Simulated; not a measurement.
**CoSi2 (Fm-3m): modes against uniaxial strain along [001]**

Aim: how do the optical modes of CoSi2 (Fm-3m) shift and split under this strain?

Main program and level: unnamed code; DFT PBEsol, scalar-relativistic, plane waves, PAW; PAW set soft_1.

Report form: the programs' logs are mostly left out.

The database entry behind the starting cell differs from later determinations by our own check (0.1 to 0.3 % short, probably kX units), so it need not match the best structure at ambient conditions.

## (1) Set-up

Symmetry: Fm-3m, No. 225, cubic system. The conventional cell has a = 5.356 Å, b = 5.356 Å, c = 5.356 Å, α = 90.00°, β = 90.00°, γ = 90.00°. Nearest to Si lie 4 Co at 2.32 Å. Nearest to Co lie 8 Si at 2.32 Å. Farther neighbours are not listed.

## (2) Bringing the structure to rest

The cell and atoms are relaxed, since residual forces and stress would shift the frequencies.

Input file input.yaml:

```yaml
crystal:
  lattice:
    - [0.0, 2.678, 2.678]
    - [2.678, 0.0, 2.678]
    - [2.678, 2.678, 0.0]
  atoms:
    - { symbol: Si, position: [0.25, 0.25, 0.25] }
    - { symbol: Si, position: [0.75, 0.75, 0.75] }
    - { symbol: Co, position: [0.0, 0.0, 0.0] }
kpoints:
  mp_grid: { grid: [14, 14, 14] }
hamiltonian:
  xc: pbesol
  pseudopotentials: { kind: paw, paw: { folder: soft_1 }, xc_functional: pbe }
scf:
  occupations: { method: gaussian, width: 0.1 }
output:
  forces: true
  stress: true
  eigenvalues: true
relax:
  adjacent_minimum: "off"
  f_tol: 0.005
  max_steps: 80
  cell: { stress_tol: 0.05 }
```

Command:

```sh
$ dft run input.yaml --threads 4 --pin off --max-ram 10240MiB --backend cpu --events-out ev --progress --plain --runs-dir out
```

Wall time 13 s (4 threads of Intel Xeon at 2.50GHz (Skylake/Cascade Lake), shared host); peak memory 0.42 GiB.

This run has no spin polarisation, although Co can carry a moment.

Step by step:

```
step  energy less that of the first step (eV)  largest force component (eV/Å)  pressure (GPa)  volume (Å³)
   1                                   0.0000                          0.0000           -4.47        38.41
   2                                  -0.0111                          0.0000           -1.88        37.86
   3                                  -0.0134                          0.0000            0.08        37.47
   4                                  -0.0134                          0.0000            0.00        37.49
  5*                                  -0.0131                          0.0000            0.00        37.49
```

Relaxation steps marked * repeat the geometry before them on a plane-wave basis chosen anew for their cell, so energy and pressure can jump there.

Forces are held to the 48 operations that the run works with; a distortion that breaks them can't arise in this run.

```
conventional cell, symmetrised  before  after  change
                         a (Å)   5.356  5.313  -0.8 %
                         b (Å)   5.356  5.313  -0.8 %
                         c (Å)   5.356  5.313  -0.8 %
              volume (Å³/atom)   12.80  12.50  -2.4 %
```

Final coordinates:

```cif
data_structure
_symmetry_space_group_name_H-M 'P 1'
_symmetry_Int_Tables_number 1
_cell_length_a 3.7567
_cell_length_b 3.7567
_cell_length_c 3.7567
_cell_angle_alpha 60.000
_cell_angle_beta 60.000
_cell_angle_gamma 60.000
_cell_volume 37.49
loop_
_atom_site_label
_atom_site_type_symbol
_atom_site_fract_x
_atom_site_fract_y
_atom_site_fract_z
_atom_site_occupancy
Si1 Si 0.25000 0.25000 0.25000 1
Si2 Si 0.75000 0.75000 0.75000 1
Co3 Co 0.00000 0.00000 0.00000 1
```

This step gave:

| Item | Value |
| --- | --- |
| pressure | 0.002922 GPa |
| volume per atom | 12.50 Å³ |
| gap on the k-mesh | 0 eV |

In this step the volume went from 12.80 to 12.50 Å³/atom.

## (3) Tight relaxation

Phonons need small forces and stress, so the relaxation is finished with tight tolerances on 16×16×16 k points.

input.yaml, the sections that differ from step 2:

```yaml
crystal:
  lattice:
    - [0.0, 2.6564082613, 2.6564082613]
    - [2.6564082613, 0.0, 2.6564082613]
    - [2.6564082613, 2.6564082613, 0.0]
  atoms:
    - { symbol: Si, position: [0.25, 0.25, 0.25] }
    - { symbol: Si, position: [0.75, 0.75, 0.75] }
    - { symbol: Co, position: [0.0, 0.0, 0.0] }
kpoints:
  mp_grid: { grid: [16, 16, 16] }
scf:
  occupations: { method: methfessel_paxton, width: 0.2 }
relax:
  adjacent_minimum: "off"
  f_tol: 0.001
  max_steps: 60
  cell: { stress_tol: 0.01 }
# hamiltonian, output: as in step 2
```

Run time: 13 s. Hardware: 4 threads; peak memory 0.44 GiB; 45 s of CPU time.

Little changed from the start: no atom moved by 0.005 Å and no cell edge by 0.1 %.

This step gave:

* pressure: 9.39e-5 GPa
* volume per atom: 12.49 Å³

The forces vanish by symmetry and the pressure is 0.000 GPa, within the tolerances set. The cell now holds 12.49 Å³/atom.

## (4) Modes at rest

Phonons follow from the second derivative of the energy, found here by linear response.

The modes at rest are the reference of the series.

input.yaml, the sections that differ from step 3:

```yaml
crystal:
  lattice:
    - [0.0, 2.6562750229, 2.6562750229]
    - [2.6562750229, 0.0, 2.6562750229]
    - [2.6562750229, 2.6562750229, 0.0]
  atoms:
    - { symbol: Si, position: [0.25, 0.25, 0.25] }
    - { symbol: Si, position: [0.75, 0.75, 0.75] }
    - { symbol: Co, position: [0.0, 0.0, 0.0] }
output:
  eigenvalues: true
phonons:
  method: dfpt
# kpoints, hamiltonian, scf: as in step 3
# relax: removed
```

Elapsed: 40 s, on 4 threads; peak memory 0.94 GiB; 2.2 min of CPU time.

This step gave:

```yaml
sum_rule_residual_before_enforcement: 2.87e-5 eV/Å²
point_group: m-3m
highest_optical_mode_at_the_zone_centre_no_lo_to_term: 343.2 cm⁻¹
lowest_optical_zone_centre_mode: 342.1 cm⁻¹
```

Patterns of degenerate modes are one choice out of their space. Modes at Γ, with each element's share of the kinetic energy:

```
mode  frequency (cm⁻¹)  symmetry  Si %  Co %
   1               0.0  acoustic    49    51
   2               0.0  acoustic    49    51
   3               0.0  acoustic    49    51
   4             342.1       T2g   100     0
   5             342.1       T2g   100     0
   6             342.1       T2g   100     0
   7             343.2       T1u    51    49
   8             343.2       T1u    51    49
   9             343.2       T1u    51    49
```

Displacements in mode 6 (342.1 cm⁻¹), the largest set to 1:
```
Si1 -1.00  0.33  0.46
Si2  1.00 -0.33 -0.46
Co3  0.00  0.00  0.00
```

Displacements in mode 7 (343.2 cm⁻¹), the largest set to 1:
```
Si1  0.19 -0.49 -1.00
Si2  0.19 -0.49 -1.00
Co3 -0.18  0.47  0.95
```

Before it was imposed, the acoustic sum rule was missed by 2.9e-5 eV/Å². Small misses are needed for a sound result but don't prove that mesh and cutoff are converged. The lowest optical mode is real, 342 cm⁻¹.

## (5) Relaxation of a member: uniaxial strain of +4 % along [001]

The cell takes a uniaxial strain of +4 % along [001]. The strained length and the angles are held, while the rest of the cell and the atoms relax.

input.yaml, the sections that differ from step 4:

```yaml
crystal:
  lattice:
    - [0.0, 2.626604104, 2.7625260238]
    - [2.626604104, 0.0, 2.7625260238]
    - [2.626604104, 2.626604104, 0.0]
  atoms:
    - { symbol: Si, position: [0.25, 0.25, 0.25] }
    - { symbol: Si, position: [0.75, 0.75, 0.75] }
    - { symbol: Co, position: [0.0, 0.0, 0.0] }
  conventional_axes: [[-1, 1, 1], [1, -1, 1], [1, 1, -1]]
output:
  forces: true
  stress: true
  eigenvalues: true
relax:
  adjacent_minimum: "off"
  f_tol: 0.001
  max_steps: 60
  cell: { stress_tol: 0.01, fix: [c, angles] }
# kpoints, hamiltonian, scf: as in step 4
# phonons: removed
```

The job ended after 47 s (4 threads; peak memory 0.55 GiB; 2.8 min of CPU time).

Relaxation path:

```
step  energy less that of the first step (eV)  largest force component (eV/Å)  pressure (GPa)  volume (Å³)
   1                                   0.0000                          0.0000           -2.99        38.12
   2                                  -0.0011                          0.0000           -2.22        37.96
   3                                  -0.0014                          0.0000           -1.61        37.84
  4*                                  -0.0013                          0.0000           -1.61        37.84
   5                                  -0.0013                          0.0000           -1.62        37.84
  6*                                  -0.0013                          0.0000           -1.62        37.84
```

Relaxation steps marked * repeat the geometry before them on a plane-wave basis chosen anew for their cell, so energy and pressure can jump there.

The run keeps the 16 symmetry operations that it works with, so distortions that break them were not tested.

```
conventional cell, symmetrised  before  after  change
                         a (Å)   3.715  3.701  -0.4 %
                         b (Å)   3.715  3.701  -0.4 %
                         c (Å)   5.525  5.525  -0.0 %
              volume (Å³/atom)   12.71  12.61  -0.7 %
```

The relaxed structure:

```cif
data_structure
_symmetry_space_group_name_H-M 'P 1'
_symmetry_Int_Tables_number 1
_cell_length_a 3.8053
_cell_length_b 3.8053
_cell_length_c 3.7011
_cell_angle_alpha 60.902
_cell_angle_beta 60.902
_cell_angle_gamma 58.195
_cell_volume 37.84
loop_
_atom_site_label
_atom_site_type_symbol
_atom_site_fract_x
_atom_site_fract_y
_atom_site_fract_z
_atom_site_occupancy
Si1 Si 0.25000 0.25000 0.25000 1
Si2 Si 0.75000 0.75000 0.75000 1
Co3 Co 0.00000 0.00000 0.00000 1
```

Numbers from this step:

| Property | Result |
| --- | --- |
| pressure | -1.623 GPa |
| volume per atom | 12.61 Å³ |

The forces vanish by symmetry.

The cell shrank by 0.7 % in volume.

## (6) Zone-centre modes of the member: uniaxial strain of +4 % along [001]

The zone-centre modes follow for uniaxial strain of +4 % along [001].

input.yaml, the sections that differ from step 5:

```yaml
crystal:
  lattice:
    - [0.0, 2.6170422427, 2.7625260238]
    - [2.6170422427, 0.0, 2.7625260238]
    - [2.6170422427, 2.6170422427, 0.0]
  atoms:
    - { symbol: Si, position: [0.25, 0.25, 0.25] }
    - { symbol: Si, position: [0.75, 0.75, 0.75] }
    - { symbol: Co, position: [0.0, 0.0, 0.0] }
output:
  eigenvalues: true
phonons:
  method: dfpt
# kpoints, hamiltonian, scf: as in step 5
# relax: removed
```

Elapsed: 1.8 min, on 4 threads; peak memory 1.4 GiB; 6.1 min of CPU time.

This step gave:

- sum-rule residual before enforcement: 5.56e-5 eV/Å²
- point group: 4/mmm
- highest optical mode at the zone centre (no LO-TO term): 354.3 cm⁻¹
- lowest optical zone-centre mode: 303.2 cm⁻¹

Patterns of degenerate modes are one choice out of their space. Modes at Γ, with each element's share of the kinetic energy:

```
mode  frequency (cm⁻¹)  symmetry  Si %  Co %
   1               0.0  acoustic    49    51
   2               0.0  acoustic    49    51
   3               0.0  acoustic    49    51
   4             303.2       B1g   100     0
   5             334.7       A2u    51    49
   6             336.9        Eu    51    49
   7             336.9        Eu    51    49
   8             354.3        Eg   100     0
   9             354.3        Eg   100     0
```

Displacements in mode 4 (303.2 cm⁻¹), the largest set to 1:
```
Si1  0.00  0.00  1.00
Si2  0.00  0.00 -1.00
Co3  0.00  0.00  0.00
```

Displacements in mode 9 (354.3 cm⁻¹), the largest set to 1:
```
Si1 -1.00  0.00  0.00
Si2  1.00  0.00  0.00
Co3  0.00  0.00  0.00
```

The lowest optical mode is real, 303 cm⁻¹, and the highest lies at 354.3 cm⁻¹.

For the highest optical mode at the zone centre (no LO-TO term), step 4 gave 343 cm⁻¹; this run, with strain 4 %, gives 354 cm⁻¹ (+3 %).

## (7) A member of the series: uniaxial strain of -4 % along [001]

The cell takes a uniaxial strain of -4 % along [001]. The strained length and the angles are held, while the rest of the cell and the atoms relax.

input.yaml, the sections that differ from step 6:

```yaml
crystal:
  lattice:
    - [0.0, 2.6868958063, 2.5500240221]
    - [2.6868958063, 0.0, 2.5500240221]
    - [2.6868958063, 2.6868958063, 0.0]
  atoms:
    - { symbol: Si, position: [0.25, 0.25, 0.25] }
    - { symbol: Si, position: [0.75, 0.75, 0.75] }
    - { symbol: Co, position: [0.0, 0.0, 0.0] }
  conventional_axes: [[-1, 1, 1], [1, -1, 1], [1, 1, -1]]
output:
  forces: true
  stress: true
  eigenvalues: true
relax:
  adjacent_minimum: "off"
  f_tol: 0.001
  max_steps: 60
  cell: { stress_tol: 0.01, fix: [c, angles] }
# kpoints, hamiltonian, scf: as in step 6
# phonons: removed
```

It took 35 s on 4 threads; peak memory 0.54 GiB.

The steps of the relaxation:

```
step  energy less that of the first step (eV)  largest force component (eV/Å)  pressure (GPa)  volume (Å³)
   1                                   0.0000                          0.0000            3.84        36.82
   2                                  -0.0011                          0.0000            2.99        36.97
   3                                  -0.0014                          0.0000            2.29        37.10
   4                                  -0.0014                          0.0000            2.28        37.10
  5*                                  -0.0015                          0.0000            2.28        37.10
```

Relaxation steps marked * repeat the geometry before them on a plane-wave basis chosen anew for their cell, so energy and pressure can jump there.

The run keeps the 16 symmetry operations that it works with, so distortions that break them were not tested.

```
conventional cell, symmetrised  before  after  change
                         a (Å)   3.800  3.814  +0.4 %
                         b (Å)   3.800  3.814  +0.4 %
                         c (Å)   5.100  5.100  +0.0 %
              volume (Å³/atom)   12.27  12.37  +0.8 %
```

Final coordinates:

```xyz
3
Lattice="0.0000 2.6972 2.5500 2.6972 0.0000 2.5500 2.6972 2.6972 0.0000" Properties=species:S:1:pos:R:3 pbc="T T T"
Si    1.3486    1.3486    1.2750
Si    4.0458    4.0458    3.8250
Co    0.0000    0.0000    0.0000
```

This step gave:

* pressure: 2.282 GPa
* volume per atom: 12.37 Å³

The forces vanish by symmetry.

The cell grew by 0.8 % in volume.

## (8) Zone-centre modes of the member: uniaxial strain of -4 % along [001]

The zone-centre modes follow for uniaxial strain of -4 % along [001].

input.yaml, the sections that differ from step 7:

```yaml
crystal:
  lattice:
    - [0.0, 2.697190837, 2.5500240221]
    - [2.697190837, 0.0, 2.5500240221]
    - [2.697190837, 2.697190837, 0.0]
  atoms:
    - { symbol: Si, position: [0.25, 0.25, 0.25] }
    - { symbol: Si, position: [0.75, 0.75, 0.75] }
    - { symbol: Co, position: [0.0, 0.0, 0.0] }
output:
  eigenvalues: true
phonons:
  method: dfpt
# kpoints, hamiltonian, scf: as in step 7
# relax: removed
```

Elapsed: 98 s, on 4 threads; peak memory 1.4 GiB.

This step gave:

```yaml
sum_rule_residual_before_enforcement: 5.29e-5 eV/Å²
highest_optical_mode_at_the_zone_centre_no_lo_to_term: 400.9 cm⁻¹
lowest_optical_zone_centre_mode: 324.2 cm⁻¹
```

[end of part 1 of 2]

[Logs are printed without paths, hosts, clocks, repeated set-up lines and the standing remarks that a program may print on its own settings, such as how far it seeks lower states.]

[Hosts, paths, dates, database ids (printed as entryN), source tags and the programs' standing remarks are cut or masked in the printed files.]
